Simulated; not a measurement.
# Spin-orbit splitting of the valence-band top and lowering of the gap in cubic BAs

## What is wanted

Cubic boron arsenide is of interest as a semiconductor that conducts heat very well. A band model for its holes needs the order and spacing of the levels at the valence-band top, and a gap computed without spin-orbit coupling needs a correction. This memo finds both from a PBE calculation without the coupling and one additional level, the twofold one, from a calculation with it.

## The model

Without spin-orbit coupling the three states at the top, at Γ, transform like $x$, $y$, $z$ and behave as an effective $l=1$. With spin they make six states. In the double group of the zinc-blende structure these divide into a fourfold level Γ₈ and a twofold level Γ₇, corresponding to $j=3/2$ and $j=1/2$.

The first approximation is to keep the coupling only within the triplet, $H=\lambda\,\mathbf l\cdot\mathbf s$. From

$$\mathbf l\cdot\mathbf s=\tfrac12\left[j(j+1)-l(l+1)-s(s+1)\right]$$

one gets $+1/2$ for the fourfold level and $-1$ for the twofold one, so that

$$E_{3/2}=\varepsilon_t+\frac{\lambda}{2},\qquad E_{1/2}=\varepsilon_t-\lambda,\qquad \Delta=\frac{3\lambda}{2}.$$

The weighted centre stays at $\varepsilon_t$, because four states rise by $\Delta/3$ and two fall by $2\Delta/3$.

The gap of BAs is indirect, and its conduction edge, away from Γ, is orbitally non-degenerate. Such an edge doesn't move in first order, so the gap shrinks by the rise of the fourfold level. The second approximation is that the energies of the two runs share one zero, which holds as far as the coupling leaves the electron density unchanged.

The starting structure came from the Crystallography Open Database.

| quantity | symbol | value | unit | origin |
| --- | --- | --- | --- | --- |
| threefold level at Γ without spin-orbit coupling, from the valence top of that calculation | $\varepsilon_t$ | 0 | eV | computed [1] |
| twofold level with spin-orbit coupling, same zero | $E_{1/2}$ | −0.1440 | eV | computed [2] |
| gap without spin-orbit coupling | $E_g^0$ | 1.184 | eV | computed [1] |
| levels of the filled d shell at Γ without spin-orbit coupling: threefold | $\varepsilon_{t_2}$ | −35.811 | eV | computed [1] |
| twofold | $\varepsilon_e$ | −35.789 | eV | computed [1] |
| twofold d level with spin-orbit coupling | $E_7$ | −35.513 | eV | computed [2] |

[1] Computed: unnamed code, DFT, PBE, plane waves, PAW.

[2] Computed: unnamed code, DFT, PBE with spin-orbit coupling, plane waves, PAW.

## Working: the valence top and the gap

The twofold level gives the coupling constant:

$$\lambda=\varepsilon_t-E_{1/2}=0-(-0.1440)=0.1440\ \text{eV}.$$

The fourfold level and the splitting follow:

$$E_{3/2}=0+\frac{0.1440}{2}=0.07200\ \text{eV},\qquad \Delta=\frac{3\times0.1440}{2}=0.2160\ \text{eV}.$$

The gap falls by the same amount as the fourfold level rises:

$$-\delta E_g=\frac{0.1440}{2}=0.07200\ \text{eV},\qquad E_g^{SO}=1.184-0.07200=1.112\ \text{eV}.$$

As a share of the gap this is $100\times0.07200/1.184=6.1\,\%$.

An error of 10 meV in the twofold level would change the fourfold level by 5 meV and the splitting by 15 meV.

## A second case: the arsenic d shell

The filled d shell of arsenic tests the same algebra where the crystal field is weak. Its t₂ states act as $l=1$ with the sign of the coupling reversed, so Γ₇ now lies at $\varepsilon_{t_2}+\xi_d$:

$$\xi_d=-35.513-(-35.811)=0.298\ \text{eV}.$$

Both t₂ and e contribute a Γ₈ level, and the coupling mixes the two:

$$\begin{pmatrix}\varepsilon_{t_2}-\xi_d/2 & \sqrt{3/2}\,\xi_d\\ \sqrt{3/2}\,\xi_d & \varepsilon_e\end{pmatrix}.$$

The eigenvalues are $m\pm\rho$. The mean of the diagonal is

$$m=\frac{-35.811-0.298/2-35.789}{2}=-35.874\ \text{eV},$$

where the exact half in the last place has been rounded to the even digit. For the root, half the difference of the diagonal elements is

$$\frac{-35.789+35.811+0.298/2}{2}=0.08550\ \text{eV},$$

$$\rho=\sqrt{0.08550^2+1.5\times0.298^2}=0.375\ \text{eV}.$$

The two fourfold levels are therefore

$$E_8^-=-35.874-0.375=-36.249\ \text{eV},\qquad E_8^+=-35.874+0.375=-35.499\ \text{eV}.$$

With no crystal field the matrix would give shifts of $+\xi_d$ and $-3\xi_d/2$, the atomic levels $j=5/2$ and $j=3/2$. The field, 0.022 eV, is small beside $\xi_d$, so the shell is close to this limit.

| step | symbol | value | unit |
| --- | --- | --- | --- |
| effective coupling constant | $\lambda$ | 0.1440 | eV |
| predicted fourfold level | $E_{3/2}$ | 0.07200 | eV |
| predicted splitting | $\Delta$ | 0.2160 | eV |
| lowering of the gap | $-\delta E_g$ | 0.07200 | eV |
| predicted gap with spin-orbit coupling | $E_g^{SO}$ | 1.112 | eV |
| lowering as a share of the gap | $-\delta E_g/E_g^0$ | 6.1 | % |
| spin-orbit constant of the d shell | $\xi_d$ | 0.298 | eV |
| mean of the diagonal | $m$ | −35.874 | eV |
| half the separation of the two fourfold levels | $\rho$ | 0.375 | eV |
| lower fourfold d level | $E_8^-$ | −36.249 | eV |
| upper fourfold d level | $E_8^+$ | −35.499 | eV |

| quantity | estimate | reference | unit | estimate less reference |
| --- | --- | --- | --- | --- |
| fourfold level, against the calculation with spin-orbit coupling | 0.07200 | 0.06433 (a) | eV | +0.00767 |
| splitting | 0.2160 | 0.2083 (a) | eV | +0.0077 (+3.7 %) |
| gap | 1.112 | 1.119 (a) | eV | −0.0070 (−0.6 %) |
| lower fourfold d level | −36.249 | −36.230 (a) | eV | −0.019 |
| upper fourfold d level | −35.499 | −35.499 (a) | eV | 0 |

(a) Full calculation, as in [2].

## The answer and its doubt

The reference is the PBE calculation with spin-orbit coupling, the same run that gave the twofold level. The first three comparisons thus share one test, that of the fixed centre; the gap also tests whether the conduction edge stays in place. The estimate puts the fourfold level about 8 meV too high, and this error passes into the splitting and the gap. The small percentage miss of the gap owes much to the large part of it that was put in.

For use in a band model, the full calculation's splitting of 0.2083 eV is the better choice. Spin-orbit splittings from PBE in semiconductors of this kind are usually good to roughly a tenth, which means some 0.02 eV here. The splitting is many times the thermal energy at room temperature, so few holes reach the twofold level.

The gap correction in the full calculation is $1.184-1.119=0.065$ eV. It should be subtracted from a better gap than that of PBE, which is typically too small by several tenths of an electronvolt.

## What would do better

A hybrid-functional or quasiparticle calculation with spin-orbit coupling would improve the gap and test the splitting. Optical modulation spectroscopy that resolves transitions from both valence levels would measure the splitting directly. Within the model, the next step is to include the empty p-like triplet above the gap at Γ.

## What the misses say about BAs

A common shift of the energy zero doesn't explain the valence miss. In the full calculation the fourfold level rises by 0.06433 eV and the gap falls by 0.065 eV, so the conduction edge stays in place within about 1 meV.

Coupling to the empty triplet has the right sign. By symmetry its matrix element has the form $\lambda'\,\mathbf l\cdot\mathbf s$. If the triplet lies $D$ above the valence top, second order pushes the fourfold level down by $\lambda'^2/4D$ and the twofold one by $\lambda'^2/D$. The second shift makes $\lambda$ too large by $\lambda'^2/D$, and the predicted fourfold level is then too high by

$$\frac{\lambda'^2}{2D}+\frac{\lambda'^2}{4D}=\frac{3\lambda'^2}{4D}.$$

Boron's own coupling is very small. If boron and arsenic share the bonding and antibonding states equally, $\lambda'$ equals $\lambda$. The full calculation supports this, for it splits the empty triplet by nearly the same amount as the valence top. The triplet lies about 3.3 eV above the valence top, so the error is about 5 meV, most of the miss. The same coupling should raise the centre of the empty triplet by $\lambda'^2/2D$, about 3 meV, but in the full calculation it rises by only about 1 meV. Second-order coupling to this triplet is therefore probably the main cause, but not the only one. The equal sharing fits a strongly covalent crystal in which the splitting comes from arsenic and is diluted by boron's share of the valence top.

In the d shell, the exact hit of the upper level rests on a cancellation. If the whole shell rises by $s$ between the runs, $\xi_d$ comes out too large by $s$. Near the atomic limit the upper level is still predicted correctly, while the lower one is placed too low by $s+3s/2=5s/2$. The miss of 0.019 eV then corresponds to a rise of about 8 meV, and the weighted mean of the d levels does rise by about that much in the full calculation. Coupling to higher d states would push the shell down, so a slight change of the potential near the arsenic nucleus is the likelier cause, but that remains a conjecture.

Wall times in the study that this comes from, which may hold more runs than are used here (SCF and bands, BAs, 2 atoms, k-mesh 8×8×8, cutoff 420 eV), all on 1 × NVIDIA H100 80GB HBM3 (shared by up to 6 runs) with 3 threads of AMD EPYC 7R13 (Zen 3), shared host:

| level | wall time |
| --- | --- |
| PBE | 2.1 s |
| PBE, spin-orbit | 2.5 s |
